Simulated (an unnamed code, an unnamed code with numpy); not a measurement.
# Strain and the band edges of Al2O3, part 2 of 2

Wanted: volume and shear deformation potentials of Al2O3, with elastic constants from the same runs. The cell was relaxed beforehand at this level; its volume lies 1.4 % under that of the starting entry.

unnamed code; DFT PBEsol, scalar-relativistic, plane waves, PAW; PAW set soft_1.

So far. Step 5 (Strained cell: uniform, -0.5 %): The pressure is 1.69 GPa.

### Step 10. Strained cell: along z, +0.5 %

A stretch along z gives the potentials and stresses for that axis.

The cell differs from the one that the last finished run ended in (c 5.100 → 5.121 Å, γ 66.2 → 66.4°; other edges change by under 0.2 %).

The input, input.yaml:

```yaml
crystal:
  lattice:
    - [4.3802407915, -2.8680297294, 0.0326789186]
    - [4.3802407915, 2.8680297294, 0.0326789186]
    - [-2.1281110952, 0.0, 4.6579904301]
  atoms:
    - { symbol: Al, position: [0.0737140841, 0.2563432808, 0.5799692983] }
    - { symbol: Al, position: [0.9262859159, 0.7436567192, 0.4200307017] }
    - { symbol: Al, position: [0.2563432808, 0.0737140841, 0.0799692983] }
    - { symbol: Al, position: [0.7436567192, 0.9262859159, 0.9200307017] }
    - { symbol: O, position: [0.1764345195, 0.3948906761, 0.349180378] }
    - { symbol: O, position: [0.042241479, 0.957758521, 0.25] }
    - { symbol: O, position: [0.6051093239, 0.8235654805, 0.150819622] }
    - { symbol: O, position: [0.8235654805, 0.6051093239, 0.650819622] }
    - { symbol: O, position: [0.957758521, 0.042241479, 0.75] }
    - { symbol: O, position: [0.3948906761, 0.1764345195, 0.849180378] }
kpoints:
  mp_grid: { grid: [4, 4, 4] }
hamiltonian:
  xc: pbesol
  pseudopotentials: { kind: paw, paw: { folder: soft_1 }, xc_functional: pbe }
scf:
  occupations: { method: gaussian, width: 0.01 }
  n_extra_bands: 10
output:
  forces: true
  stress: true
  eigenvalues: true
  eigenstates: { kpoints: [[0.0, 0.0, 0.0], [0.0, 0.0, 0.0]] }
  write_potential: true
  volumetric_format: npy
basis:
  ecutwfc: 600.0
relax:
  adjacent_minimum: "off"
  f_tol: 0.002
  max_steps: 30
```

Launch:

```
$ dft run input.yaml --threads 4 --pin off --max-ram 16384MiB --backend cpu --events-out ev --progress --plain --runs-dir out
```

Elapsed: 15 s, on 4 threads of Arm Neoverse V1, shared host; peak memory 0.56 GiB.

From the run's Fermi level; bands 1 to 24 are filled. Levels at the listed points:

| k1 | k2 | k3 | band 22 (eV) | band 23 (eV) | band 24 (eV) | band 25 (eV) | band 26 (eV) | band 27 (eV) |
| --- | --- | --- | --- | --- | --- | --- | --- | --- |
| 0 | 0 | 0 | -2.908 | -2.417 | -2.284 | 2.284 | 5.991 | 6.877 |
| 0 | 0 | 0 | -2.908 | -2.417 | -2.284 | 2.284 | 5.991 | 6.877 |

### Step 11. Strained cell: along z, -0.5 %

The cell differs from the one that the last finished run ended in (c 5.121 → 5.079 Å).

Changes to input.yaml since step 10:

```diff
@@ -2,5 +2,5 @@
   lattice:
-    - [4.3802407915, -2.8680297294, 0.0326789186]
-    - [4.3802407915, 2.8680297294, 0.0326789186]
-    - [-2.1281110952, 0.0, 4.6579904301]
+    - [4.3802407915, -2.8680297294, 0.0323537553]
+    - [4.3802407915, 2.8680297294, 0.0323537553]
+    - [-2.1281110952, 0.0, 4.6116422666]
   atoms:
```

Wall time 15 s (4 threads); peak memory 0.57 GiB.

From the run's Fermi level; bands 1 to 24 are filled. Levels at the listed points:

| k1 | k2 | k3 | band 22 (eV) | band 23 (eV) | band 24 (eV) | band 25 (eV) | band 26 (eV) | band 27 (eV) |
| --- | --- | --- | --- | --- | --- | --- | --- | --- |
| 0 | 0 | 0 | -2.927 | -2.425 | -2.311 | 2.311 | 5.999 | 6.873 |
| 0 | 0 | 0 | -2.927 | -2.425 | -2.311 | 2.311 | 5.999 | 6.873 |

### Step 12. Deformation potentials

Levels of different cells share no zero. Differences between bands need none; single edges are taken against the potential at the nuclei.

This step: DFT PBEsol, scalar-relativistic, plane waves, PAW; PAW set soft_1 (unnamed code with numpy post-processing).

This step gave:

```
modulus for uniform scaling (Voigt)     : 110.7 GPa
conduction volume potential             : -3.451 eV, from the electrostatic potential at the nuclei
valence volume potential                : 0.861 eV, from the electrostatic potential at the nuclei
longitudinal constants                  : 154.6, 173.3, 248.5 GPa, along x, y and z of the run's Cartesian frame, ions relaxed
effective acoustic potentials           : 3.48, 1.23 eV, electrons and holes, as the scattering model takes them: the volume part, with a shear part where a uniaxial potential or b and d were obtained; below cubic symmetry the r.m.s. over the strain directions that were run, each counted once
volume deformation potential of the gap : -4.312 eV, dE_gap/dlnV
```

Central differences at +-0.005; hydro per unit volume strain; mean over a degenerate set; potential at the nuclei: smooth potential under a Gaussian of 0.2 Å, mean over atoms; neither reference gives absolute potentials. Deformation, by row:

| strain | band | point | kx (Å⁻¹) | ky (Å⁻¹) | kz (Å⁻¹) | dE/d(strain), from the electrostatic potential at the nuclei (eV) | the same from the deepest semicore band (eV) | lowest branch less the mean (eV) | highest branch less the mean (eV) |
| --- | --- | --- | --- | --- | --- | --- | --- | --- | --- |
| hydro | conduction | Γ | 0 | 0 | 0 | -3.451 | - | - | - |
| hydro | valence | Γ | 0 | 0 | 0 | 0.861 | - | - | - |
| xx | conduction | Γ | 0 | 0 | 0 | -3.86 | - | - | - |
| xx | valence | Γ | 0 | 0 | 0 | 0.072 | - | - | - |
| yy | conduction | Γ | 0 | 0 | 0 | -3.104 | - | - | - |
| yy | valence | Γ | 0 | 0 | 0 | 0.394 | - | - | - |
| zz | conduction | Γ | 0 | 0 | 0 | -3.425 | - | - | - |
| zz | valence | Γ | 0 | 0 | 0 | 2.087 | - | - | - |

One per cent more volume, by uniform scaling, moves the gap of 4.60 eV by -43 meV.

### Step 13. Results

- modulus for uniform scaling (Voigt): 110.7 GPa
- conduction volume potential: -3.451 eV, from the electrostatic potential at the nuclei
- valence volume potential: 0.861 eV, from the electrostatic potential at the nuclei
- longitudinal constants: 154.6, 173.3, 248.5 GPa, along x, y and z of the run's Cartesian frame, ions relaxed
- effective acoustic potentials: 3.48, 1.23 eV, electrons and holes, as the scattering model takes them: the volume part, with a shear part where a uniaxial potential or b and d were obtained; below cubic symmetry the r.m.s. over the strain directions that were run, each counted once
- volume deformation potential of the gap: -4.312 eV, dE_gap/dlnV

The gap changes by -4.31 eV per unit of uniform volume strain; no pressure coefficient is given, since the simple scheme used here fails for monoclinic and triclinic cells, for very soft cells and where levels near the edge can cross. Uniform shrinking of the cell opens the gap. Differences between bands need no reference. Shifts of a single edge depend on the reference, and the one used here is not absolute. The PAW files were made for PBE, whichever functional acts on the valence electrons.

[Launcher and loader lines and one remark on files are left out of these logs.]

[Logs are printed without paths, hosts, clocks, repeated set-up lines and the standing remarks that a program may print on its own settings, such as how far it seeks lower states.]

[Hosts, paths, dates, database ids (printed as entryN), source tags and the programs' standing remarks are cut or masked in the printed files.]
